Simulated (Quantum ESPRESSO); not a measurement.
# MgCr2O4: exchange couplings by hand from total energies

Can a spin model with one coupling foretell the energy of a further order of MgCr2O4?

Method: PBE with U = 3.5 eV on Cr d (ortho-atomic projectors); plane waves with GBRV 1.5 PBE potentials, no spin-orbit coupling, in Quantum ESPRESSO 7.5.

**Measured values to reproduce.**

For MgCr2O4, tetragonal distorted spinel (single crystals, multidomain), “Manifolds of magnetic ordered states and excitations in the almost Heisenberg pyrochlore antiferromagnet MgCr2O4” (2018, arxiv:1803.01703) gives, by neutron diffraction: moment (ordered moment per Cr, k2=(1 0 1/2) phase, equal k1 and k2 amounts …) 2.08 ± 0.03 μB [assumes equal k1 and k2 phase amounts; fitted structure models incompatible with …].

### Step 1. Starting point

It takes space group I4_1/amd (No. 141, tetragonal). The conventional cell has a = 5.892 Å, b = 5.892 Å, c = 8.317 Å, α = 90.00°, β = 90.00°, γ = 90.00°. Nearest to Mg lie 4 O at 1.93 Å. Cr has 6 O at 2.01 Å nearest. O has 1 Mg at 1.93 Å and 3 Cr at 2.01 Å nearest. Farther neighbours and most contacts between anions are not listed.

The cell comes from the Crystallography Open Database.

### Step 2. The parallel order

All energies count from this run.

File pw.in:

```
&CONTROL
  calculation = 'scf'
  prefix = 'pwscf'
  outdir = './tmp'
  pseudo_dir = './pseudo'
  disk_io = 'nowf'
/
&SYSTEM
  ibrav = 0
  celldm(1) = 8
  nat = 14
  ntyp = 3
  ecutwfc = 40
  ecutrho = 280
  nbnd = 86
  occupations = 'smearing'
  smearing = 'fd'
  degauss = 0.00734986
  nspin = 2
  starting_magnetization(1) = 0
  starting_magnetization(2) = 0.2143
  starting_magnetization(3) = 0
/
&ELECTRONS
  conv_thr = 2.8d-08
  electron_maxstep = 150
  mixing_beta = 0.3
/
ATOMIC_SPECIES
Mg     24.3050 mg_pbe_v1.4.uspp.F.UPF
Cr     51.9961 cr_pbe_v1.5.uspp.F.UPF
O      15.9990 o_pbe_v1.2.uspp.F.UPF
CELL_PARAMETERS alat
  -0.6958904643146    0.6958904643146    0.9822760963440
   0.6958904643146   -0.6958904643146    0.9822760963440
   0.6958904643146    0.6958904643146   -0.9822760963440
ATOMIC_POSITIONS crystal
Mg      0.7500000000    0.2500000000    0.5000000000
Mg      0.0000000000    0.0000000000    0.0000000000
Cr      0.3750000000    0.6250000000    0.7500000000
Cr      0.3750000000    0.1250000000    0.7500000000
Cr      0.8750000000    0.6250000000    0.2500000000
Cr      0.3750000000    0.6250000000    0.2500000000
O       0.1348000000    0.8665000000    0.2683000000
O       0.6165000000    0.8482000000    0.2317000000
O       0.5982000000    0.8665000000    0.7317000000
O       0.6165000000    0.3848000000    0.7683000000
O       0.6152000000    0.3835000000    0.2317000000
O       0.1335000000    0.8652000000    0.7317000000
O       0.1518000000    0.3835000000    0.7683000000
O       0.1335000000    0.4018000000    0.2683000000
K_POINTS automatic
8 8 8 0 0 0
HUBBARD {ortho-atomic}
U Cr-3d 3.5000
```

Launch:

```
$ OMP_NUM_THREADS=1 mpirun -n 8 pw.x -nk 8 -in pw.in > pw.out
```

What it wrote:

```text
Program PWSCF v.7.5 starts
     [... lines left out ...]
     number of atoms/cell      =           14
     [... lines left out ...]
     number of electrons       =       124.00
     number of Kohn-Sham states=           86
     kinetic-energy cutoff     =      40.0000  Ry
     charge density cutoff     =     280.0000  Ry
     scf convergence threshold =      2.8E-08
     [... lines left out ...]
     16 Sym. Ops., with inversion, found ( 8 have fractional translation)
     [... lines left out ...]
     number of k points=    59  Fermi-Dirac smearing, width (Ry)=  0.0073
     [... lines left out ...]
     iteration # 12     ecut=    40.00 Ry     beta= 0.30
     [... lines left out ...]
     Magnetic moment per site  (integrated on atomic sphere of radius R)
     atom   1 (R=0.188)  charge=  8.0603  magn=  0.0042
     atom   2 (R=0.188)  charge=  8.0603  magn=  0.0042
     atom   3 (R=0.196)  charge= 10.9570  magn=  2.5237
     atom   4 (R=0.196)  charge= 10.9570  magn=  2.5237
     atom   5 (R=0.196)  charge= 10.9570  magn=  2.5237
     atom   6 (R=0.196)  charge= 10.9570  magn=  2.5237
     atom   7 (R=0.188)  charge=  5.4047  magn= -0.0224
     atom   8 (R=0.188)  charge=  5.4047  magn= -0.0224
     atom   9 (R=0.188)  charge=  5.4047  magn= -0.0224
     atom  10 (R=0.188)  charge=  5.4047  magn= -0.0224
     atom  11 (R=0.188)  charge=  5.4047  magn= -0.0224
     atom  12 (R=0.188)  charge=  5.4047  magn= -0.0224
     atom  13 (R=0.188)  charge=  5.4047  magn= -0.0224
     atom  14 (R=0.188)  charge=  5.4047  magn= -0.0224
     [... lines left out ...]
     Tr[ns(  3)] (up, down, total) =   3.58518  0.54972  4.13490
     [... lines left out ...]
     Tr[ns(  4)] (up, down, total) =   3.58518  0.54972  4.13490
     [... lines left out ...]
     Tr[ns(  5)] (up, down, total) =   3.58518  0.54972  4.13490
     [... lines left out ...]
     Tr[ns(  6)] (up, down, total) =   3.58518  0.54972  4.13490
     [... lines left out ...]
     the Fermi energy is    11.1195 ev
!    total energy              =   -1211.62282088 Ry
     estimated scf accuracy    <       0.00000003 Ry
     smearing contrib. (-TS)   =      -0.00000002 Ry
     [... lines left out ...]
     total magnetization       =    12.00 Bohr mag/cell
     absolute magnetization    =    12.60 Bohr mag/cell
     convergence has been achieved in  12 iterations
   JOB DONE.
```

Elapsed: 3.6 min, on 8 MPI ranks of Arm Neoverse V1, shared host; peak memory 2.2 GiB.

Spin moment in the atom's sphere by atom:

| atom | spin moment in the atom's sphere (μB) |
| --- | --- |
| Mg1 | 0.00 |
| Mg2 | 0.00 |
| Cr3 | 2.52 |
| Cr4 | 2.52 |
| Cr5 | 2.52 |
| Cr6 | 2.52 |
| O7 | -0.02 |
| O8 | -0.02 |
| O9 | -0.02 |
| O10 | -0.02 |
| O11 | -0.02 |
| O12 | -0.02 |
| O13 | -0.02 |
| O14 | -0.02 |

Read from the output:

- smearing term TS: 2.44e-7 eV
- magnetization: 12 μB
- absolute magnetization: 12.60 μB
- final state: ferromagnetic

### Step 3. The orders used for the fit

The other orders were run with the same settings, on meshes that hold the same points. Free energies are divided by the number of Cr atoms; q is in fractions of the reciprocal vectors of the first run's cell.

| order | atoms | mesh | free energy (eV) | eV per Cr | largest moment (μB) |
| --- | --- | --- | --- | --- | --- |
| F ++++ | 14 | 8×8×8 | -16484.9683 | -4121.2421 | 2.52 |
| AF ++-- | 14 | 8×8×8 | -16485.0747 | -4121.2687 | 2.49 |

### Step 4. Counting neighbours

With E = −Σ J e_i·e_j over ordered pairs of unit vectors, turning a neighbour from parallel to opposed costs 2J a Cr atom. So an order lies 2 Σ n J over the parallel one, n being the opposed neighbours in each shell.

| shell | distance (Å) | neighbours | opposed in AF ++-- | opposed in ferri +++- |
| --- | --- | --- | --- | --- |
| J1 | 2.94 | 6 | 4 | 3 |
| J2 | 5.10 | 12 | 8 | 6 |

Only J1 is kept, as an effective coupling that takes up all reversed shells.

### Step 5. Solving

```
2 × 4 × J1 = -26.6 meV    (AF ++--)
J1 = -3.32 meV
```

### Step 6. The test

The couplings now give the orders that were left out:

```
2 × 3 × (-3.32) = -19.9 meV    (ferri +++-)
```

The runs themselves:

| order | atoms | mesh | free energy (eV) | eV per Cr | largest moment (μB) | over the parallel order (meV) | foretold (meV) |
| --- | --- | --- | --- | --- | --- | --- | --- |
| ferri +++- | 14 | 8×8×8 | -16485.0492 | -4121.2623 | 2.51 | -20.2 | -19.9 |

### Step 7. Results

- effective J1 (Cr–Cr at 2.94 Å): -3.32 meV
- largest miss on the orders left out: 0.28 meV

In words: The model misses the order left out by 0.28 meV, 1.1 % of the largest energy difference, so it holds on this test. The largest moment changes by 1.3 % between the orders. Shells that were dropped are folded into the couplings or show in the miss. A computed site moment is spin alone and hangs on the region that is counted: the program's spheres do not touch and miss the tail of the moment. Measured moments hold any orbital part as well, and belong to the order of the sample, which need not be the order of this run. Energies are free energies at an electronic temperature of 1160 K, which lowers moments and differences where the moments are itinerant.

Computed beside measured:

| quantity | measured | in the sphere | projected shell |
| --- | --- | --- | --- |
| moment (Cr) (μB) | 2.08 | 2.49 (+19.8 %) | 3.00 (+44.3 %) |

Measured values from arxiv:1803.01703 (2018).

**Verdict.** For the moment, of the levels listed nearest comes in the sphere (+19.8 %) and farthest projected shell (+44.3 %). No cell relaxation is part of this session.

[Logs and program files are shortened in this print: banners, set-up blocks, solver, clock and traceback lines can be left out without a mark of their own.]

[Logs are printed without paths, hosts, clocks, repeated set-up lines and the standing remarks that a program may print on its own settings, such as how far it seeks lower states.]

[Hosts, paths, dates, database ids (printed as entryN), source tags and the programs' standing remarks are cut or masked in the printed files.]

[Where a cell is said to come from a database of computed structures, the database is the Materials Project.]
